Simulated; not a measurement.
## Polarisability and absorbance of two-dimensional SnSe2 (model structure)

Wanted: the polarisability per area and the absorbance of a SnSe2 (model structure) sheet. The structure is a model built here, which may or may not match a known phase.

Program: an electronic-structure code. Level of theory: DFT, PBE, plane-wave PAW, default files, scalar-relativistic, independent-particle optical response without local fields. Results are calculated unless marked as measured.

## 1. The structure

The cell holds 3 atoms: 1 Sn and 2 Se. Its edges and angles: a = 3.369 Å, b = 3.369 Å, c = 29.639 Å, α = 90.0°, β = 90.0°, γ = 120.0°. All Ti replaced by Sn in a single layer of TiSe2. Vacuum lies along c. The height across the vacuum is the one that the program set for its solve, not the one typed.

## 2. Relaxation

The structure was built or cut out here, so it is relaxed before any spectrum is computed.

This step: DFT, PBE, plane-wave PAW, default files, scalar-relativistic, relaxation.

Contents of input.yaml:

```yaml
crystal:
  lattice:
    - [3.368924, 0.0, 0.0]
    - [-1.684462, 2.91757377, 0.0]
    - [0.0, 0.0, 19.0644416]
  atoms:
    - { symbol: Sn, position: [0.33333333, 0.66666667, 0.5] }
    - { symbol: Se, position: [0.0, 0.0, 0.5765731] }
    - { symbol: Se, position: [0.66666667, 0.33333333, 0.4234269] }
  periodic: [true, true, false]
kpoints:
  mp_grid: { grid: [9, 9, 1] }
scf:
  occupations: { method: fermi_dirac, width: 0.05 }
hamiltonian:
  xc: pbe
  pseudopotentials: { kind: paw }
output:
  forces: true
  stress: true
relax:
  f_tol: 0.02
  max_steps: 50
  cell: {}
```

Run with:

```console
> dft run input.yaml --threads 4 --pin off --max-ram 8192MiB --backend cpu --events-out ev --progress --plain --runs-dir out
```

Numbers of over 12 decimals in the logs are rounded to 6 here.

What it wrote:

```text
Warning: crystal.periodic: the lattice vector that does not repeat stood 0.000° off the slab's normal, 19.064 Å along it as the deck builds it. The run solves the slab on a vector along the normal, 29.639 Å long, with every atom where it was (on the deck's vector they left 16.14 Å outside them, and the widest stretch free of ions among them is 1.46 Å). A fractional position that the run reports is one of the run's ce [...]
crystal.periodic: the lattice vector that does not repeat stood 0.000° off the slab's normal, 19.064 Å along it as the deck builds it. The run solves the slab on a vector along the normal, 29.639 Å long, with every atom where it was (on the deck's vector they left 16.14 Å outside them, and the widest stretch free of ions among them is 1.46 Å). A fractional position that the run reports is one of the run's cell, which [...]
Engine: dft, x86_64-unknown-linux-gnu
Pseudopotentials: kind: paw
Pseudopotential: Sn, paw, valence charge 14, recommended cutoff 420 eV (normal), Sn.paw
Pseudopotential: Se, paw, valence charge 16, recommended cutoff 420 eV (normal), Se.paw
Functional definition: PBE
  parameter kappa = 0.804
  parameter beta = 0.066725
  exchange = pbe_x(kappa = kappa, mu = beta*pi^2/3)
  correlation = pbe_c(beta = beta)
Crystal: 3 atoms, lattice volume = 291.327 Å³
Basis set: ecut = 420 eV, 5751 PW (Γ), exchange–correlation on 48×48×400 points (8 copies of the dense FFT grid, shifted against one another)
Bands: 28, of which v1, the nominal top of the filled ones, is band 23 counted from 1 (22 counted from 0)
Symmetry: 12 space group operations
Space group: P-3m1 (ITA 164), of the structure as read, at distance tolerance 6.6e-5 Å
k-points: 12 of 81
Non-local potential: Sn, projectors of the file, l = 0: 2, l = 1: 2, l = 2: 2, l = 3: 2
Non-local potential: Se, projectors of the file, l = 0: 2, l = 1: 2, l = 2: 3, l = 3: 1
PAW form: soft (Blöchl's): semilocal exchange-correlation on the pseudo side does not see the compensation charge
PAW one-centre angular grid: Sn, 590 points (default); XC on 64 Gauss nodes
PAW one-centre angular grid: Se, 590 points (default); XC on 64 Gauss nodes
Initial density: superposition of atomic densities (neutral atoms: chi_scale 0, normalization atom), corrected by the library's trained network
Initial wavefunctions: pseudopotential atomic-orbital guess
Functional: x = pbe(κ = 0.804, μ = 0.219515), c = pbe(β = 0.066725)
SCF iter   1: F=—  HF=-16960.543600 eV  |F-HF|=—  |Δ(HF+E_count)|=         —  Δρ=8.39e-4  dr2=3.75e-3  ethr=1.77e-3  ⟨swp⟩=15.8  Hψ=2616  notcnv=0
preconditioner: auto → Resta (q_TF=auto, 2.006 Å⁻¹)  ε∞=1.4  [insulator: Δε(μ)=1.004 eV  Ē_g=17.360 eV  σ=0.050 eV  W_gap=1.00  n_scr=18 (ndim 8)  ℏωp=11.1 eV  f_vac=0.776  D(μ)=0.00/eV (n_scr^D=0)  ε∞_Penn≈1.4  vacuum switching on, ρ_ref=2.2e-2 e/Å³]
SCF iter   2: F=—  HF=-16960.546848 eV  |F-HF|=—  |Δ(HF+E_count)|=   3.25e-3  Δρ=5.49e-4  dr2=1.93e-3  ethr=8.16e-6  ⟨swp⟩=4.2  Hψ=997  notcnv=0  defer=9
SCF iter   3: F=—  HF=-16960.547125 eV  |F-HF|=—  |Δ(HF+E_count)|=   2.77e-4  Δρ=2.84e-4  dr2=2.24e-4  ethr=4.19e-6  ⟨swp⟩=3.1  Hψ=523  notcnv=0  defer=9
SCF iter   4: F=—  HF=-16960.547844 eV  |F-HF|=—  |Δ(HF+E_count)|=   7.19e-4  Δρ=9.90e-5  dr2=2.91e-5  ethr=4.87e-7  ⟨swp⟩=4.3  Hψ=932  notcnv=0  defer=9
SCF iter   5: F=—  HF=-16960.547808 eV  |F-HF|=—  |Δ(HF+E_count)|=   3.64e-5  Δρ=4.46e-5  dr2=9.21e-6  ethr=6.33e-8  ⟨swp⟩=3.2  Hψ=714  notcnv=0  defer=9
SCF iter   6: F=-16960.547807 eV  HF=-16960.547807 eV  |F-HF|=2.98e-8  |Δ(HF+E_count)|=   1.01e-6  Δρ=3.80e-6  dr2=5.88e-8  ethr=2.17e-10  ⟨swp⟩=7.0  Hψ=2252  notcnv=0
SCF 1 converged in 6 iterations: F = -16960.547807 eV  dr2 = 5.88e-8
  greatest PAW one-centre occupation: 1.000 electrons in one spin orbital (limit 2), on the Se atom at site 2 (counted from 0), in its partial waves of l = 2
relax step   1: F+E_penalty+E_count = -16960.54780691 eV  Δ(F+E_penalty+E_count) = +0.000e0 eV  max|allowed force component| = 5.253e0 eV/Å  Δτ_max = 0.0000 Å  P = +31.013 N/m  Ω = 291.327 Å³  fix = [c, alpha, beta]  reactions: c +0.000 N/m  (6 SCF iters, dr2 threshold 1.00e-7 eV, accepted)
Crystal: 3 atoms, lattice volume = 302.742 Å³
Basis set: ecut = 420 eV, 5895 PW (Γ), exchange–correlation on 48×48×400 points (8 copies of the dense FFT grid, shifted against one another)
Initial density: handed on by an earlier stage of this run
Initial wavefunctions: those handed on with the density
iter 1 solved again at ethr=2.07e-4 eV; its pass at ethr=3.10e-3 eV (dr2=9.50e-2 eV) is discarded
SCF iter   1: F=—  HF=-16962.289053 eV  |F-HF|=—  |Δ(HF+E_count)|=         —  Δρ=5.12e-3  dr2=9.48e-2  ethr=2.07e-4  ⟨swp⟩=2.9  Hψ=2465  notcnv=0
preconditioner: auto → LDOS  [insulator: Δε(μ)=0.397 eV  Ē_g=16.523 eV  σ=0.050 eV  W_gap=0.96  n_scr=18 (ndim 8)  ℏωp=10.9 eV  f_vac=0.762  D(μ)=0.10/eV (n_scr^D=2)  ε∞_Penn≈1.4  β→1.0]
SCF iter   2: F=—  HF=-16962.303471 eV  |F-HF|=—  |Δ(HF+E_count)|=   1.44e-2  Δρ=3.08e-3  dr2=1.57e-1  ethr=2.06e-4  ⟨swp⟩=5.7  Hψ=1039  notcnv=0  defer=2
SCF iter   3: F=—  HF=-16962.269572 eV  |F-HF|=—  |Δ(HF+E_count)|=   3.39e-2  Δρ=1.19e-3  dr2=1.98e-2  ethr=2.06e-4  ⟨swp⟩=5.2  Hψ=839  notcnv=0  defer=1
SCF iter   4: F=—  HF=-16962.265570 eV  |F-HF|=—  |Δ(HF+E_count)|=   4.00e-3  Δρ=2.51e-4  dr2=4.29e-4  ethr=4.31e-5  ⟨swp⟩=3.0  Hψ=608  notcnv=0  defer=4
SCF iter   5: F=—  HF=-16962.265483 eV  |F-HF|=—  |Δ(HF+E_count)|=   8.71e-5  Δρ=6.34e-5  dr2=2.10e-5  ethr=9.33e-7  ⟨swp⟩=3.5  Hψ=733  notcnv=0  defer=4
SCF iter   6: F=—  HF=-16962.265431 eV  |F-HF|=—  |Δ(HF+E_count)|=   5.11e-5  Δρ=1.06e-5  dr2=2.08e-7  ethr=6.52e-10  ⟨swp⟩=7.2  Hψ=2115  notcnv=0
SCF iter   7: F=-16962.265432 eV  HF=-16962.265432 eV  |F-HF|=1.07e-9  |Δ(HF+E_count)|=   1.55e-7  Δρ=2.17e-6  dr2=8.82e-9  ethr=4.53e-10  ⟨swp⟩=3.4  Hψ=1398  notcnv=0
SCF 2 converged in 7 iterations: F = -16962.265432 eV  dr2 = 8.82e-9
relax step   2: F+E_penalty+E_count = -16962.26543161 eV  Δ(F+E_penalty+E_count) = -1.718e0 eV  max|allowed force component| = 1.154e0 eV/Å  Δτ_max = 0.1900 Å  P = +17.003 N/m  Ω = 302.742 Å³  energy of the carried Pulay correction = -1.348e-3 eV  fix = [c, alpha, beta]  reactions: c +0.000 N/m  (7 SCF iters, dr2 threshold 3.00e-7 eV, accepted)
Crystal: 3 atoms, lattice volume = 332.844 Å³
Basis set: ecut = 420 eV, 6399 PW (Γ), exchange–correlation on 48×48×400 points (8 copies of the dense FFT grid, shifted against one another)
iter 1 solved again at ethr=6.58e-5 eV; its pass at ethr=3.10e-3 eV (dr2=3.03e-2 eV) is discarded
SCF iter   1: F=—  HF=-16963.017473 eV  |F-HF|=—  |Δ(HF+E_count)|=         —  Δρ=2.21e-3  dr2=3.04e-2  ethr=6.58e-5  ⟨swp⟩=2.6  Hψ=2673  notcnv=0
preconditioner: auto → Resta (q_TF=auto, 1.962 Å⁻¹)  ε∞=1.7  [insulator: Δε(μ)=0.600 eV  Ē_g=10.098 eV  σ=0.050 eV  W_gap=1.00  n_scr=18 (ndim 8)  ℏωp=8.1 eV  f_vac=0.767  D(μ)=0.02/eV (n_scr^D=0)  ε∞_Penn≈1.7  vacuum switching on, ρ_ref=7.4e-3 e/Å³]
SCF iter   2: F=—  HF=-16963.008528 eV  |F-HF|=—  |Δ(HF+E_count)|=   8.95e-3  Δρ=1.01e-3  dr2=4.57e-3  ethr=6.58e-5  ⟨swp⟩=2.7  Hψ=515  notcnv=0  defer=1
SCF iter   3: F=—  HF=-16963.007794 eV  |F-HF|=—  |Δ(HF+E_count)|=   7.34e-4  Δρ=3.21e-4  dr2=1.25e-3  ethr=9.93e-6  ⟨swp⟩=3.1  Hψ=541  notcnv=0  defer=1
SCF iter   4: F=—  HF=-16963.007583 eV  |F-HF|=—  |Δ(HF+E_count)|=   2.10e-4  Δρ=1.37e-4  dr2=5.81e-5  ethr=2.73e-6  ⟨swp⟩=3.1  Hψ=488  notcnv=0  defer=1
SCF iter   5: F=—  HF=-16963.007571 eV  |F-HF|=—  |Δ(HF+E_count)|=   1.25e-5  Δρ=3.92e-5  dr2=4.44e-6  ethr=1.26e-7  ⟨swp⟩=3.4  Hψ=637  notcnv=0  defer=1
SCF iter   6: F=-16963.007574 eV  HF=-16963.007574 eV  |F-HF|=1.30e-7  |Δ(HF+E_count)|=   3.15e-6  Δρ=7.27e-6  dr2=1.18e-7  ethr=6.52e-10  ⟨swp⟩=5.8  Hψ=1887  notcnv=0
SCF 3 converged in 6 iterations: F = -16963.007574 eV  dr2 = 1.18e-7
relax step   3: F+E_penalty+E_count = -16963.00757401 eV  Δ(F+E_penalty+E_count) = -7.421e-1 eV  max|allowed force component| = 6.057e-1 eV/Å  Δτ_max = 0.0211 Å  P = +8.313 N/m  Ω = 332.844 Å³  energy of the carried Pulay correction = -4.668e-3 eV  fix = [c, alpha, beta]  reactions: c +0.000 N/m  (6 SCF iters, dr2 threshold 3.00e-7 eV, accepted)
[...]
relax step   4: F+E_penalty+E_count = -16963.33052200 eV  Δ(F+E_penalty+E_count) = -3.229e-1 eV  max|allowed force component| = 1.566e-1 eV/Å  Δτ_max = 0.0162 Å  P = +2.446 N/m  Ω = 363.885 Å³  energy of the carried Pulay correction = -7.775e-3 eV  fix = [c, alpha, beta]  reactions: c +0.000 N/m  (6 SCF iters, dr2 threshold 3.00e-7 eV, accepted)
[...]
relax step   5: F+E_penalty+E_count = -16963.37102193 eV  Δ(F+E_penalty+E_count) = -4.050e-2 eV  max|allowed force component| = 2.640e-2 eV/Å  Δτ_max = 0.0109 Å  P = +0.452 N/m  Ω = 378.538 Å³  energy of the carried Pulay correction = -9.144e-3 eV  fix = [c, alpha, beta]  reactions: c +0.000 N/m  (6 SCF iters, dr2 threshold 3.00e-7 eV, accepted)
[...]
relax step   6: F+E_penalty+E_count = -16963.37238592 eV  Δ(F+E_penalty+E_count) = -1.364e-3 eV  max|allowed force component| = 1.125e-3 eV/Å  Δτ_max = 0.0029 Å  P = +0.029 N/m  Ω = 382.031 Å³  energy of the carried Pulay correction = -9.461e-3 eV  fix = [c, alpha, beta]  reactions: c +0.000 N/m  (4 SCF iters, dr2 threshold 3.00e-7 eV, accepted)
[...]
relax step   7: F+E_penalty+E_count = -16963.38474952 eV  Δ(F+E_penalty+E_count) = -1.236e-2 eV  max|allowed force component| = 2.992e-3 eV/Å  Δτ_max = 0.0000 Å  P = +0.199 N/m  Ω = 382.031 Å³  fix = [c, alpha, beta]  reactions: c +0.000 N/m  stress off target by 1.99e-1 N/m on what of the cell is left free  SCF on the basis re-selected at this cell (its energy is not comparable with the rows above)  (8 SCF iters)
[...]
relax step   8: F+E_penalty+E_count = -16963.38506239 eV  Δ(F+E_penalty+E_count) = -3.129e-4 eV  max|allowed force component| = 2.172e-2 eV/Å  Δτ_max = 0.0057 Å  P = +0.055 N/m  Ω = 383.906 Å³  energy of the carried Pulay correction = -7.995e-5 eV  fix = [c, alpha, beta]  reactions: c +0.000 N/m  (4 SCF iters, dr2 threshold 5.96e-8 eV, accepted)
[...]
relax step   9: F+E_penalty+E_count = -16963.38508264 eV  Δ(F+E_penalty+E_count) = -2.026e-5 eV  max|allowed force component| = 1.229e-2 eV/Å  Δτ_max = 0.0031 Å  P = -0.035 N/m  Ω = 384.304 Å³  energy of the carried Pulay correction = -9.703e-5 eV  fix = [c, alpha, beta]  reactions: c -0.000 N/m  (4 SCF iters, dr2 threshold 2.95e-8 eV, accepted)
iter 1 solved again at ethr=8.63e-7 eV; its pass at ethr=3.10e-3 eV (dr2=3.97e-4 eV) is discarded
SCF iter   1: F=—  HF=-16963.381761 eV  |F-HF|=—  |Δ(HF+E_count)|=         —  Δρ=8.89e-5  dr2=6.58e-7  ethr=8.63e-7  ⟨swp⟩=4.9  Hψ=3239  notcnv=0
eigensolver tolerance schedule: the retry pair's looser diagonalisation over-reported the residual by 602.50 of it (diagonalisation noise at 0.20 of the residual, at the tolerance the schedule requests for it); recorded, not acted on — ethr = c·dr2/N_el stays at c = 1.0e-1
preconditioner: auto → Resta (q_TF=auto, 1.915 Å⁻¹)  ε∞=1.6  [insulator: Δε(μ)=0.843 eV  Ē_g=9.552 eV  σ=0.050 eV  W_gap=1.00  n_scr=36 (ndim 8)  ℏωp=7.6 eV  f_vac=0.769  D(μ)=0.00/eV (n_scr^D=0)  ε∞_Penn≈1.6  vacuum switching on, ρ_ref=6.6e-3 e/Å³]
SCF iter   2: F=—  HF=-16963.383918 eV  |F-HF|=—  |Δ(HF+E_count)|=   2.16e-3  Δρ=4.45e-5  dr2=1.76e-7  ethr=1.43e-9  ⟨swp⟩=4.1  Hψ=864  notcnv=0
SCF iter   3: F=—  HF=-16963.385154 eV  |F-HF|=—  |Δ(HF+E_count)|=   1.24e-3  Δρ=3.93e-6  dr2=5.86e-8  ethr=3.82e-10  ⟨swp⟩=3.8  Hψ=621  notcnv=0
SCF iter   4: F=—  HF=-16963.385181 eV  |F-HF|=—  |Δ(HF+E_count)|=   2.77e-5  Δρ=1.09e-6  dr2=2.22e-9  ethr=1.27e-10  ⟨swp⟩=3.2  Hψ=527  notcnv=0
SCF iter   5: F=—  HF=-16963.385187 eV  |F-HF|=—  |Δ(HF+E_count)|=   5.30e-6  Δρ=2.04e-7  dr2=8.55e-10  ethr=4.83e-12  ⟨swp⟩=3.7  Hψ=695  notcnv=0
SCF iter   6: F=—  HF=-16963.385187 eV  |F-HF|=—  |Δ(HF+E_count)|=   3.39e-8  Δρ=6.97e-8  dr2=3.17e-11  ethr=1.86e-12  ⟨swp⟩=3.2  Hψ=513  notcnv=0
SCF iter   7: F=-16963.385187 eV  HF=-16963.385187 eV  |F-HF|=3.24e-9  |Δ(HF+E_count)|=   5.84e-8  Δρ=1.46e-8  dr2=1.16e-12  ethr=1.00e-12  ⟨swp⟩=8.7  Hψ=1742  notcnv=0
SCF 10 converged in 7 iterations: F = -16963.385187 eV  dr2 = 1.16e-12
relax step  10: F+E_penalty+E_count = -16963.38518681 eV  Δ(F+E_penalty+E_count) = -1.042e-4 eV  max|allowed force component| = 1.233e-2 eV/Å  Δτ_max = 0.0000 Å  P = -0.036 N/m  Ω = 384.304 Å³  fix = [c, alpha, beta]  reactions: c -0.000 N/m  stress off target by 3.57e-2 N/m on what of the cell is left free  SCF on the basis re-selected at this cell (its energy is not comparable with the rows above)  (7 SCF iters)
basis re-selected at this cell: Δ(F+E_penalty+E_count) = -1.042e-4 eV, ΔP = -0.000 N/m vs the last step (what re-selecting the basis moved, of the pressure what is left beyond the Pulay correction that the steps carried, after the strain that the cell walked since its last selection, with what the two solves' SCF thresholds leave and, on support functions, any second-order correction that the steps lacked; it is no m [...]
SCF converged after 7 iterations
Free energy (F): -16963.385187 eV
Harris-Foulkes:  -16963.385187 eV  (|F-HF|=3.24e-9)
Internal energy: -16963.385150 eV  (E = F + TS)
E sigma→0 (E₀):  -16963.385168 eV
Entropy (-TS):   -0.000037 eV (-0.012 meV/atom)
Fermi energy:    -5.618179 eV
--- Per-component energies (eV) ---
  E_band       = -1499.550364
  E_kinetic    = 422.894495
  E_local      = -91194.004813  (includes V_loc(G=0)·N_el)
  E_nonlocal   = -1222.396209
  E_hartree    = 45354.434538
  E_xc         = -588.752415
  E_vxc        = -289.831906  (∫ρ·V_xc dr)
  E_paw        = -7963.815135  (= ΣΔE_a)
  E_vpaw       = 74.919939  (= ΣTr[D̂ρ^β])
  E_aug_tail   = -0.001200  (compensation charges beyond the density's cutoff)
  E_ewald      = 38228.255588
  E_smearing   = -0.000037  (= −TS)
  E_closure    = 0.000000  (closes the sum)
  Σ components = -16963.385187   (vs F -16963.385187, Δ=0.00e0)
--- Forces (eV/Å), atoms counted from 1 ---
  atom   1  Sn     0.00000000    -0.00000000     0.00000000
  atom   2  Se     0.00000000    -0.00000000    -0.01232702
  atom   3  Se     0.00000000     0.00000000     0.01232702
  max |Σ_I F_I| component: 4.21e-30 eV/Å
--- 2D stress c σ (N/m, compression-positive) ---
       -0.035668      -0.000000      -0.000000
       -0.000000      -0.035668       0.000000
       -0.000000       0.000000      -0.000000
  P = ½ c Tr σ = -0.0357 N/m
--- Relaxed structure (8 steps of the walk, 8 accepted, 2 SCFs on fresh bases) ---
  F+E_penalty+E_count = -16963.38518681 eV   max|allowed force component| = 1.233e-2 eV/Å   (the final SCF, on the basis selected at the relaxed cell)
  cell:  # Å, volume = 384.3045 Å³
    - [3.869354, 0.0, 0]
    - [-1.934677, 3.350959, 0]
    - [0, 0, 29.639294]
  atoms:
    - { symbol: Sn, position: [0.333333, 0.666667, 0.321608] }
    - { symbol: Se, position: [-5.186588599962572e-18, 0, 0.375459] }
    - { symbol: Se, position: [0.666667, 0.333333, 0.267756] }
```

It took 21 s on 4 threads of AMD EPYC 7R43, shared host; peak memory 0.79 GiB.

With the open boundary the program solves in a cell lengthened to 29.6 Å along the normal; volumes below are of that cell.

Relaxation path:

```csv
step,energy less that of the first step (eV),largest force component (eV/Å),volume (Å³)
1,0.0000,5.2534,291.33
2,-1.7176,1.1539,302.74
3,-2.4598,0.6057,332.84
4,-2.7827,0.1566,363.89
5,-2.8232,0.0264,378.54
6,-2.8246,0.0011,382.03
7*,-2.8369,0.0030,382.03
8,-2.8373,0.0217,383.91
9,-2.8373,0.0123,384.30
10*,-2.8374,0.0123,384.30
```

Relaxation steps marked * repeat the geometry before them on a plane-wave basis chosen anew for their cell, so energy and pressure can jump there.

Forces are held to the 12 operations that the run works with; a distortion that breaks them can't arise in this run.

```
cell as run  before  after   change
      a (Å)   3.369  3.869  +14.9 %
      b (Å)   3.369  3.869  +14.9 %
```

The atoms that moved most (Å, along periodic axes as changes of fractional coordinates times the final cell, across vacuum about the mean position):

```
atom     dx     dy      dz  length
 Se2  0.000  0.000   0.136   0.136
 Se3  0.000  0.000  -0.136   0.136
```

The relaxed structure:

```
Sn Se
1.0
     3.86935    0.00000    0.00000
    -1.93468    3.35096    0.00000
     0.00000    0.00000   29.63929
Sn Se
1 2
Direct
  0.33333 0.66667 0.32161
  0.00000 0.00000 0.37546
  0.66667 0.33333 0.26776
```

The relaxation ends with a largest force component of 0.012 eV/Å.

(Part 1 of 2 ends here.)

[Logs are printed without paths, hosts, clocks, repeated set-up lines and the standing remarks that a program may print on its own settings, such as how far it seeks lower states.]

[Hosts, paths, dates, database ids (printed as entryN), source tags and the programs' standing remarks are cut or masked in the printed files.]
